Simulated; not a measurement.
**Te_O in RbIO3 (R3m), charge 0**

How does the lattice of RbIO3 (R3m) respond to Te_O at charge 0, and which states lie at the filling edge? The model is a cell of 60 host atoms with 1 O taken out and 1 Te put in.

Calculated with an electronic-structure code; plane-wave PAW DFT, PBEsol and r2SCAN; relaxation and single points of a defect supercell.

## Step 1: Starting point

The cell holds 60 atoms: 12 Rb, 12 I, 35 O and 1 Te. Cell: a = 10.058 Å, b = 10.058 Å, c = 12.619 Å, α = 71.7°, β = 71.7°, γ = 65.8°. It derives from RbIO3 (space group R3m). Nearest the centre at fractional (0.520, 0.372, 0.666): Te59 at 0.00 Å, I41 at 1.83 Å, I40 at 2.67 Å, O53 at 2.80 Å, O44 at 2.80 Å, Rb5 at 3.04 Å, Rb32 at 3.18 Å, Rb34 at 3.18 Å.

Screening for the image-charge correction: ε∞ = (4.11, 4.11, 3.51), ε0 = (9.15, 9.15, 7.48), from a response run on this crystal (DFPT, PBEsol) at that run's own cell.

The cell's shortest repeat is 10.1 Å.

## Step 2: Relaxing the atoms, PBEsol

Each atom starts 0.05 Å or so off its site in a random direction. Forces are taken at one point at (¼, ¼, ¼).

q0.relax/input.yaml

```yaml
crystal:
  lattice:
    - [-3.1548727, 5.46439986, 7.83265126]
    - [6.3097454, 5.0e-08, 7.8326513]
    - [6.3097454, 10.92879962, -7.0e-08]
  atoms:
    - { symbol: Rb, position: [0.2571769, 0.2571769, 0.37141155] }
    - { symbol: Rb, position: [0.2571769, 0.59051023, 0.03807822] }
    - { symbol: Rb, position: [0.2571769, 0.92384356, 0.20474488] }
    - { symbol: Rb, position: [0.7571769, 0.09051023, 0.28807822] }
    - { symbol: Rb, position: [0.7571769, 0.42384356, 0.45474488] }
    - { symbol: Rb, position: [0.7571769, 0.7571769, 0.12141155] }
    - { symbol: I, position: [0.00137521, 0.00137521, 0.49931239] }
    - { symbol: I, position: [0.00137521, 0.33470854, 0.16597906] }
    - { symbol: I, position: [0.00137521, 0.66804188, 0.33264573] }
    - { symbol: I, position: [0.50137521, 0.16804188, 0.08264573] }
    - { symbol: I, position: [0.50137521, 0.50137521, 0.24931239] }
    - { symbol: I, position: [0.50137521, 0.83470854, 0.41597906] }
    - { symbol: O, position: [0.29807874, 0.26011985, 0.11045035] }
    - { symbol: O, position: [0.29807874, 0.59345319, 0.27711702] }
    - { symbol: O, position: [0.29807874, 0.92678652, 0.44378368] }
    - { symbol: O, position: [0.79807874, 0.09345319, 0.02711702] }
    - { symbol: O, position: [0.79807874, 0.42678652, 0.19378368] }
    - { symbol: O, position: [0.79807874, 0.76011985, 0.36045035] }
    - { symbol: O, position: [0.01960958, 0.20525569, 0.3045491] }
    - { symbol: O, position: [0.01960958, 0.53858902, 0.47121577] }
    - { symbol: O, position: [0.01960958, 0.87192235, 0.13788244] }
    - { symbol: O, position: [0.51960958, 0.03858902, 0.22121577] }
    - { symbol: O, position: [0.51960958, 0.37192235, 0.38788244] }
    - { symbol: O, position: [0.51960958, 0.70525569, 0.0545491] }
    - { symbol: O, position: [0.01960958, 0.20525569, 0.08301827] }
    - { symbol: O, position: [0.01960958, 0.53858902, 0.24968493] }
    - { symbol: O, position: [0.01960958, 0.87192235, 0.4163516] }
    - { symbol: O, position: [0.51960958, 0.03858902, -0.00031507] }
    - { symbol: O, position: [0.51960958, 0.37192235, 0.1663516] }
    - { symbol: O, position: [0.51960958, 0.70525569, 0.33301827] }
    - { symbol: Rb, position: [0.2571769, 0.2571769, 0.87141155] }
    - { symbol: Rb, position: [0.2571769, 0.59051023, 0.53807822] }
    - { symbol: Rb, position: [0.2571769, 0.92384356, 0.70474488] }
    - { symbol: Rb, position: [0.7571769, 0.09051023, 0.78807822] }
    - { symbol: Rb, position: [0.7571769, 0.42384356, 0.95474488] }
    - { symbol: Rb, position: [0.7571769, 0.7571769, 0.62141155] }
    - { symbol: I, position: [0.00137521, 0.00137521, 0.99931239] }
    - { symbol: I, position: [0.00137521, 0.33470854, 0.66597906] }
    - { symbol: I, position: [0.00137521, 0.66804188, 0.83264573] }
    - { symbol: I, position: [0.50137521, 0.16804188, 0.58264573] }
    - { symbol: I, position: [0.50137521, 0.50137521, 0.74931239] }
    - { symbol: I, position: [0.50137521, 0.83470854, 0.91597906] }
    - { symbol: O, position: [0.29807874, 0.26011985, 0.61045035] }
    - { symbol: O, position: [0.29807874, 0.59345319, 0.77711702] }
    - { symbol: O, position: [0.29807874, 0.92678652, 0.94378368] }
    - { symbol: O, position: [0.79807874, 0.09345319, 0.52711702] }
    - { symbol: O, position: [0.79807874, 0.42678652, 0.69378368] }
    - { symbol: O, position: [0.79807874, 0.76011985, 0.86045035] }
    - { symbol: O, position: [0.01960958, 0.20525569, 0.8045491] }
    - { symbol: O, position: [0.01960958, 0.53858902, 0.97121577] }
    - { symbol: O, position: [0.01960958, 0.87192235, 0.63788244] }
    - { symbol: O, position: [0.51960958, 0.03858902, 0.72121577] }
    - { symbol: O, position: [0.51960958, 0.37192235, 0.88788244] }
    - { symbol: O, position: [0.51960958, 0.70525569, 0.5545491] }
    - { symbol: O, position: [0.01960958, 0.20525569, 0.58301827] }
    - { symbol: O, position: [0.01960958, 0.53858902, 0.74968493] }
    - { symbol: O, position: [0.01960958, 0.87192235, 0.9163516] }
    - { symbol: O, position: [0.51960958, 0.03858902, 0.49968493] }
    - { symbol: Te, position: [0.51960958, 0.37192235, 0.6663516] }
    - { symbol: O, position: [0.51960958, 0.70525569, 0.83301827] }
  host:
    repeats: [1, 1, 2]
    atoms:
      - { symbol: Rb, position: [0.2571769, 0.2571769, 0.7428231] }
      - { symbol: Rb, position: [0.2571769, 0.59051023, 0.07615644] }
      # ... 28 more atoms of the perfect host
basis:
  ecutwfc: 420
  xc_grid: 2
hamiltonian:
  xc: pbesol
kpoints:
  mp_grid: { grid: [1, 1, 1], shift: [0.25, 0.25, 0.25] }
scf:
  occupations: { method: fixed }
  max_iter: 80
output:
  forces: true
  charged_corrections:
    epsilon: [4.11, 4.11, 3.51]
    static_epsilon: [9.15, 9.15, 7.48]
    defect_position: [0.51961, 0.371922, 0.666352]
relax:
  f_tol: 0.02
  max_steps: 80
  random_displacement: { amplitude: 0.05, seed: 3314 }
checkpoint:
  write: "../q0.relax.run"
  compress: false
  write_wavefunctions: true
  write_every: 100000
```

Command:

```bash
$ dft run input.yaml --threads 4 --pin off --max-ram 7536MiB --backend cpu --events-out ev --progress --plain --runs-dir out
```

Numbers of over 12 decimals in the logs are rounded to 6 here.

What it wrote:

```text
[... repeated set-up lines and file paths are left out, and long positions are rounded to six places ...]
Engine: dft, x86_64-unknown-linux-gnu
Pseudopotentials: kind: paw
Pseudopotential: Rb, paw, valence charge 9, recommended cutoff 420 eV (normal), Rb.paw
Pseudopotential: I, paw, valence charge 17, recommended cutoff 420 eV (normal), I.paw
Pseudopotential: O, paw, valence charge 6, recommended cutoff 420 eV (normal), O.paw
Pseudopotential: Te, paw, valence charge 16, recommended cutoff 420 eV (normal), Te.paw
Functional definition: PBEsol
  exchange = pbesol_x
  correlation = pbesol_c
Crystal: 60 atoms, lattice volume = 1080.247 Å³
Basis set: ecut = 420 eV, 21113 PW (Γ), exchange–correlation on 144×144×180 points (8 copies of the dense FFT grid, shifted against one another)
Bands: 329, of which v1, the nominal top of the filled ones, is band 269 counted from 1 (268 counted from 0)
Symmetry: 1 space group operations
k-points: 1
Non-local potential: Rb, projectors of the file, l = 0: 3, l = 1: 2, l = 2: 2
Non-local potential: I, projectors of the file, l = 0: 2, l = 1: 2, l = 2: 2, l = 3: 2
Non-local potential: O, projectors of the file, l = 0: 2, l = 1: 2, l = 2: 1
Non-local potential: Te, projectors of the file, l = 0: 2, l = 1: 2, l = 2: 2, l = 3: 2
PAW form: soft (Blöchl's): semilocal exchange-correlation on the pseudo side does not see the compensation charge
PAW frozen core: Rb, regenerated for the run's functional, and the local potential with it (the file was generated under x = pbe(κ = 0.804, μ = 0.219515), c = pbe(β = 0.066725))
PAW frozen core: I, regenerated for the run's functional, and the local potential with it (the file was generated under x = pbe(κ = 0.804, μ = 0.219515), c = pbe(β = 0.066725))
PAW frozen core: O, regenerated for the run's functional, and the local potential with it (the file was generated under x = pbe(κ = 0.804, μ = 0.219515), c = pbe(β = 0.066725))
PAW frozen core: Te, regenerated for the run's functional, and the local potential with it (the file was generated under x = pbe(κ = 0.804, μ = 0.219515), c = pbe(β = 0.066725))
PAW one-centre angular grid: Rb, 110 points (default); XC on 64 Gauss nodes
PAW one-centre angular grid: I, 590 points (default); XC on 64 Gauss nodes
PAW one-centre angular grid: O, 110 points (default); XC on 64 Gauss nodes
PAW one-centre angular grid: Te, 590 points (default); XC on 64 Gauss nodes
Initial density: superposition of atomic densities (neutral atoms: chi_scale 0, normalization atom), corrected by the library's trained network
Initial wavefunctions: pseudopotential atomic-orbital guess
Functional: x = pbesol(κ = 0.804, μ = 0.123457), c = pbesol(β = 0.046)
SCF iter   1: F=—  HF=-154277.824136 eV  |F-HF|=—  |Δ(HF+E_count)|=         —  Δρ=1.25e-2  dr2=1.48e0  ethr=1.77e-3  ⟨swp⟩=6.0  Hψ=1263  notcnv=0  defer=58
preconditioner: auto → Resta (q_TF=auto, 2.429 Å⁻¹)  ε∞=3.7  [insulator: Δε(μ)=2.690 eV  Ē_g=13.364 eV  n_scr=258 (ndim 8)  ℏωp=22.1 eV  f_vac=0.049  ε∞_Penn≈3.7]
SCF iter   2: F=—  HF=-154277.484788 eV  |F-HF|=—  |Δ(HF+E_count)|=   3.39e-1  Δρ=3.44e-3  dr2=8.90e-2  ethr=2.76e-4  ⟨swp⟩=3.0  Hψ=539  notcnv=0  defer=58
SCF iter   3: F=—  HF=-154277.471228 eV  |F-HF|=—  |Δ(HF+E_count)|=   1.36e-2  Δρ=1.30e-3  dr2=1.82e-2  ethr=1.65e-5  ⟨swp⟩=3.0  Hψ=463  notcnv=0  defer=58
SCF iter   4: F=—  HF=-154277.472763 eV  |F-HF|=—  |Δ(HF+E_count)|=   1.54e-3  Δρ=8.48e-4  dr2=7.41e-3  ethr=3.39e-6  ⟨swp⟩=3.0  Hψ=467  notcnv=0  defer=58
SCF iter   5: F=—  HF=-154277.471270 eV  |F-HF|=—  |Δ(HF+E_count)|=   1.49e-3  Δρ=2.12e-4  dr2=5.30e-4  ethr=1.38e-6  ⟨swp⟩=3.0  Hψ=493  notcnv=0  defer=58
SCF iter   6: F=—  HF=-154277.471388 eV  |F-HF|=—  |Δ(HF+E_count)|=   1.18e-4  Δρ=8.98e-5  dr2=9.65e-5  ethr=9.85e-8  ⟨swp⟩=2.0  Hψ=483  notcnv=0  defer=58
SCF iter   7: F=—  HF=-154277.471403 eV  |F-HF|=—  |Δ(HF+E_count)|=   1.52e-5  Δρ=4.59e-5  dr2=2.31e-5  ethr=1.79e-8  ⟨swp⟩=2.0  Hψ=459  notcnv=0  defer=58
SCF iter   8: F=-154277.471406 eV  HF=-154277.471406 eV  |F-HF|=1.17e-7  |Δ(HF+E_count)|=   2.87e-6  Δρ=1.56e-5  dr2=2.74e-6  ethr=1.86e-9  ⟨swp⟩=4.0  Hψ=1075  notcnv=0
SCF 1 converged in 8 iterations: F = -154277.471406 eV  dr2 = 2.74e-6
  greatest PAW one-centre occupation: 1.002 electrons in one spin orbital (limit 2), on the Te atom at site 58 (counted from 0), in its partial waves of l = 2
relax step   1: F+E_penalty+E_count = -154277.47140622 eV  Δ(F+E_penalty+E_count) = +0.000e0 eV  max|allowed force component| = 2.841e1 eV/Å  Δτ_max = 0.0000 Å  (8 SCF iters, dr2 threshold 1.00e-5 eV, accepted)
[... the SCF cycles and remarks between the steps are left out from here to the last step ...]
relax step   2: F+E_penalty+E_count = -154285.18125359 eV  Δ(F+E_penalty+E_count) = -7.710e0 eV  max|allowed force component| = 4.988e0 eV/Å  Δτ_max = 0.1950 Å  (7 SCF iters, dr2 threshold 1.00e-4 eV, accepted)
relax step   3: F+E_penalty+E_count = -154287.64853815 eV  Δ(F+E_penalty+E_count) = -2.467e0 eV  max|allowed force component| = 2.378e0 eV/Å  Δτ_max = 0.1950 Å  (7 SCF iters, dr2 threshold 1.00e-4 eV, accepted)
relax step   4: F+E_penalty+E_count = -154288.61380803 eV  Δ(F+E_penalty+E_count) = -9.653e-1 eV  max|allowed force component| = 6.592e-1 eV/Å  Δτ_max = 0.1975 Å  (7 SCF iters, dr2 threshold 1.00e-4 eV, accepted)
relax step   5: F+E_penalty+E_count = -154288.78122733 eV  Δ(F+E_penalty+E_count) = -1.674e-1 eV  max|allowed force component| = 7.560e-1 eV/Å  Δτ_max = 0.2000 Å  (8 SCF iters, dr2 threshold 3.34e-5 eV, accepted)
relax step   6: F+E_penalty+E_count = -154288.89079706 eV  Δ(F+E_penalty+E_count) = -1.096e-1 eV  max|allowed force component| = 3.023e-1 eV/Å  Δτ_max = 0.0870 Å  (7 SCF iters, dr2 threshold 4.39e-5 eV, accepted)
relax step   7: F+E_penalty+E_count = -154288.94413850 eV  Δ(F+E_penalty+E_count) = -5.334e-2 eV  max|allowed force component| = 4.142e-1 eV/Å  Δτ_max = 0.2000 Å  (8 SCF iters, dr2 threshold 1.46e-5 eV, accepted)
relax step   8: F+E_penalty+E_count = -154288.92291002 eV  Δ(F+E_penalty+E_count) = +2.123e-2 eV  max|allowed force component| = 9.361e-1 eV/Å  Δτ_max = 0.1080 Å  (7 SCF iters, dr2 threshold 2.74e-5 eV, rejected (line search))
relax step   9: F+E_penalty+E_count = -154288.96820402 eV  Δ(F+E_penalty+E_count) = -2.407e-2 eV  max|allowed force component| = 9.790e-2 eV/Å  Δτ_max = 0.0540 Å  (10 SCF iters, accepted)
relax step  10: F+E_penalty+E_count = -154288.97070826 eV  Δ(F+E_penalty+E_count) = -2.504e-3 eV  max|allowed force component| = 1.003e-1 eV/Å  Δτ_max = 0.0537 Å  (8 SCF iters, dr2 threshold 5.99e-7 eV, accepted)
relax step  11: F+E_penalty+E_count = -154288.96602470 eV  Δ(F+E_penalty+E_count) = +4.684e-3 eV  max|allowed force component| = 1.947e-1 eV/Å  Δτ_max = 0.1259 Å  (9 SCF iters, dr2 threshold 6.29e-7 eV, rejected (line search))
relax step  12: F+E_penalty+E_count = -154288.97620464 eV  Δ(F+E_penalty+E_count) = -5.496e-3 eV  max|allowed force component| = 2.089e-2 eV/Å  Δτ_max = 0.0610 Å  (9 SCF iters, accepted)
relax step  13: F+E_penalty+E_count = -154288.97631012 eV  Δ(F+E_penalty+E_count) = -1.055e-4 eV  max|allowed force component| = 3.368e-2 eV/Å  Δτ_max = 0.0121 Å  (8 SCF iters, accepted)
relax step  14: F+E_penalty+E_count = -154288.97602038 eV  Δ(F+E_penalty+E_count) = +2.897e-4 eV  max|allowed force component| = 2.845e-2 eV/Å  Δτ_max = 0.0182 Å  (8 SCF iters, rejected (line search))
SCF iter   1: F=—  HF=-154288.977587 eV  |F-HF|=—  |Δ(HF+E_count)|=         —  Δρ=6.80e-4  dr2=2.32e-3  ethr=3.80e-6  ⟨swp⟩=6.0  Hψ=670  notcnv=0  defer=58
SCF iter   2: F=—  HF=-154288.977254 eV  |F-HF|=—  |Δ(HF+E_count)|=   3.33e-4  Δρ=3.54e-4  dr2=5.32e-4  ethr=4.31e-7  ⟨swp⟩=2.0  Hψ=568  notcnv=0  defer=58
SCF iter   3: F=—  HF=-154288.977210 eV  |F-HF|=—  |Δ(HF+E_count)|=   4.41e-5  Δρ=1.65e-4  dr2=2.36e-4  ethr=9.89e-8  ⟨swp⟩=2.0  Hψ=455  notcnv=0  defer=58
SCF iter   4: F=—  HF=-154288.977150 eV  |F-HF|=—  |Δ(HF+E_count)|=   5.92e-5  Δρ=2.94e-5  dr2=9.57e-6  ethr=4.39e-8  ⟨swp⟩=2.0  Hψ=432  notcnv=0  defer=58
SCF iter   5: F=—  HF=-154288.976578 eV  |F-HF|=—  |Δ(HF+E_count)|=   5.73e-4  Δρ=1.90e-5  dr2=3.61e-6  ethr=1.78e-9  ⟨swp⟩=2.0  Hψ=482  notcnv=0  defer=58
SCF iter   6: F=—  HF=-154288.976578 eV  |F-HF|=—  |Δ(HF+E_count)|=   3.13e-7  Δρ=6.97e-6  dr2=4.23e-7  ethr=6.71e-10  ⟨swp⟩=2.0  Hψ=454  notcnv=0  defer=58
SCF iter   7: F=—  HF=-154288.976578 eV  |F-HF|=—  |Δ(HF+E_count)|=   1.48e-7  Δρ=3.17e-6  dr2=1.08e-7  ethr=1.86e-11  ⟨swp⟩=4.0  Hψ=1023  notcnv=0
SCF iter   8: F=-154288.976578 eV  HF=-154288.976578 eV  |F-HF|=2.33e-10  |Δ(HF+E_count)|=   1.47e-8  Δρ=1.19e-6  dr2=1.49e-8  ethr=1.86e-11  ⟨swp⟩=4.0  Hψ=902  notcnv=0
SCF 15 converged in 8 iterations: F = -154288.976578 eV  dr2 = 1.49e-8
relax step  15: F+E_penalty+E_count = -154288.97657773 eV  Δ(F+E_penalty+E_count) = -2.676e-4 eV  max|allowed force component| = 1.437e-2 eV/Å  Δτ_max = 0.0082 Å  (8 SCF iters, accepted)
NSCF: frozen V_eff on 1 k-points
the band table was solved once a step of the walk had ended and its energy, with any forces and stress, was formed, with the checks that follow a solve (1498 applications of the Hamiltonian). They found nothing against the state; [...]
SCF converged after 8 iterations
Free energy (F): -154288.976578 eV
Harris-Foulkes:  -154288.976578 eV  (|F-HF|=2.33e-10)
Internal energy: -154288.976578 eV  (E = F + TS)
E sigma→0 (E₀):  -154288.976578 eV
Fermi energy:    6.537180 eV
--- Per-component energies (eV) ---
  E_band       = -6040.108773
  E_kinetic    = 10913.056807
  E_local      = -46803.009605  (includes V_loc(G=0)·N_el)
  E_nonlocal   = 2405.262058
  E_hartree    = 20529.214643
  E_xc         = -5764.748454
  E_vxc        = -6571.028441  (∫ρ·V_xc dr)
  E_paw        = -97559.547349  (= ΣΔE_a)
  E_vpaw       = -7042.904912  (= ΣTr[D̂ρ^β])
  E_aug_tail   = 0.085947  (compensation charges beyond the density's cutoff)
  E_ewald      = -38017.330271
  E_core_change = 8.039646  (= ΣΔE_core)
  E_smearing   = -0.000000  (= −TS)
  E_closure    = -0.000000  (closes the sum)
  Σ components = -154288.976578   (vs F -154288.976578, Δ=0.00e0)
--- Forces (eV/Å), atoms counted from 1 ---
  atom   1  Rb     0.00024429     0.00023484    -0.00051899
  atom   2  Rb     0.00197022     0.00103035    -0.00129803
  [... 2 atoms left out ...]
  atom   5  Rb     0.00242386     0.00027885    -0.00210435
  [... 26 atoms left out ...]
  atom  32  Rb     0.00028039     0.00111908    -0.00059817
  [... 1 atom left out ...]
  atom  34  Rb     0.00020673     0.00023759     0.00078400
  [... 5 atoms left out ...]
  atom  40  I      0.00494749     0.01153543    -0.00036935
  atom  41  I     -0.01182210    -0.00789759    -0.01437176
  [... 1 atom left out ...]
  atom  43  O     -0.00142139    -0.00007121    -0.00095973
  atom  44  O      0.00488051     0.00130694     0.00126109
  [... 7 atoms left out ...]
  atom  52  O      0.00037544    -0.00839301     0.00370514
  atom  53  O      0.00293986     0.00220867     0.00331460
  [... 5 atoms left out ...]
  atom  59  Te     0.00077121    -0.00046010     0.00122096
  [... 1 atom left out ...]
  max |Σ_I F_I| component: 9.67e-6 eV/Å
--- Band table (eV) ---
  k-point 0: bands = ["-41.0112", "-40.9924", "-40.9793", "-40.9771", [... 321 left out ...] "14.5658", "14.5853", "14.6623", "14.6759"]
--- Relaxed structure (15 steps of the walk, 12 accepted, 0 SCFs on fresh bases) ---
  F+E_penalty+E_count = -154288.97657773 eV   max|allowed force component| = 1.437e-2 eV/Å
  atoms:
    - { symbol: Rb, position: [0.255342, 0.255946, 0.360641] }
    - { symbol: Rb, position: [0.255261, 0.597494, 0.046826] }
    [... 2 atoms left out ...]
    - { symbol: Rb, position: [0.784654, 0.434930, 0.429194] }
    [... 26 atoms left out ...]
    - { symbol: Rb, position: [0.242240, 0.606767, 0.525660] }
    [... 1 atom left out ...]
    - { symbol: Rb, position: [0.786656, 0.069643, 0.796046] }
    [... 5 atoms left out ...]
    - { symbol: I, position: [0.489641, 0.135500, 0.567273] }
    - { symbol: I, position: [0.495964, 0.532988, 0.772782] }
    [... 1 atom left out ...]
    - { symbol: O, position: [0.286353, 0.219209, 0.588336] }
    - { symbol: O, position: [0.290707, 0.623289, 0.802290] }
    [... 7 atoms left out ...]
    - { symbol: O, position: [0.506262, -0.010490, 0.697636] }
    - { symbol: O, position: [0.517507, 0.400639, 0.911407] }
    [... 5 atoms left out ...]
    - { symbol: Te, position: [0.531708, 0.347748, 0.651919] }
    [... 1 atom left out ...]
```

Run time: 1.9 min. Hardware: 4 threads of Intel Xeon 6975P-C (Granite Rapids), shared host; peak memory 2.4 GiB.

Relaxation path:

```csv
step,energy less that of the first step (eV),largest force component (eV/Å)
1,0.0000,28.4120
2,-7.7098,4.9878
3,-10.1771,2.3779
4,-11.1424,0.6592
5,-11.3098,0.7560
6,-11.4194,0.3023
7,-11.4727,0.4142
8,-11.4515,0.9361
9,-11.4968,0.0979
10,-11.4993,0.1003
11,-11.4946,0.1947
12,-11.5048,0.0209
13,-11.5049,0.0337
14,-11.5046,0.0285
15,-11.5052,0.0144
```

Relaxation steps 8, 11, 14 were tried and not accepted.

The atoms that moved most (Å, from the sites as typed, ahead of the random displacement, the mean shift of all atoms taken out):

```csv
atom,dx,dy,dz,length
O52,-0.415,-0.329,-0.488,0.720
O43,-0.359,-0.304,-0.411,0.625
O58,-0.331,-0.375,-0.061,0.504
I40,-0.264,-0.230,-0.346,0.492
I41,0.366,0.229,0.206,0.478
O44,0.372,0.237,0.177,0.475
O53,0.337,0.248,0.209,0.468
O24,0.280,0.165,0.254,0.412
```

The largest force component ends at 0.0144 eV/Å, within the tolerance of 0.02 eV/Å. The energy fell by 11.51 eV, counted from the randomly displaced start.

Neighbours of Te59 at the end:

| atom | distance (Å) |
| --- | --- |
| I41 | 2.611 |
| I40 | 2.886 |
| Rb5 | 3.307 |
| O46 | 3.317 |
| O23 | 3.358 |
| Rb34 | 3.401 |
| O53 | 3.430 |
| Rb32 | 3.449 |
| O44 | 3.474 |
| O54 | 3.480 |
| O47 | 3.507 |

(Part 1 of 2 ends here.)

[Logs are printed without paths, hosts, clocks, repeated set-up lines and the standing remarks that a program may print on its own settings, such as how far it seeks lower states.]

[Hosts, paths, dates, database ids (printed as entryN), source tags and the programs' standing remarks are cut or masked in the printed files.]

[A defect's name tells the site on which it was built; relaxed atoms can leave that site.]

[For some hosts the program warned that the k-mesh of the response run may be too coarse for force constants and the static dielectric constant; such warnings are not shown here.]
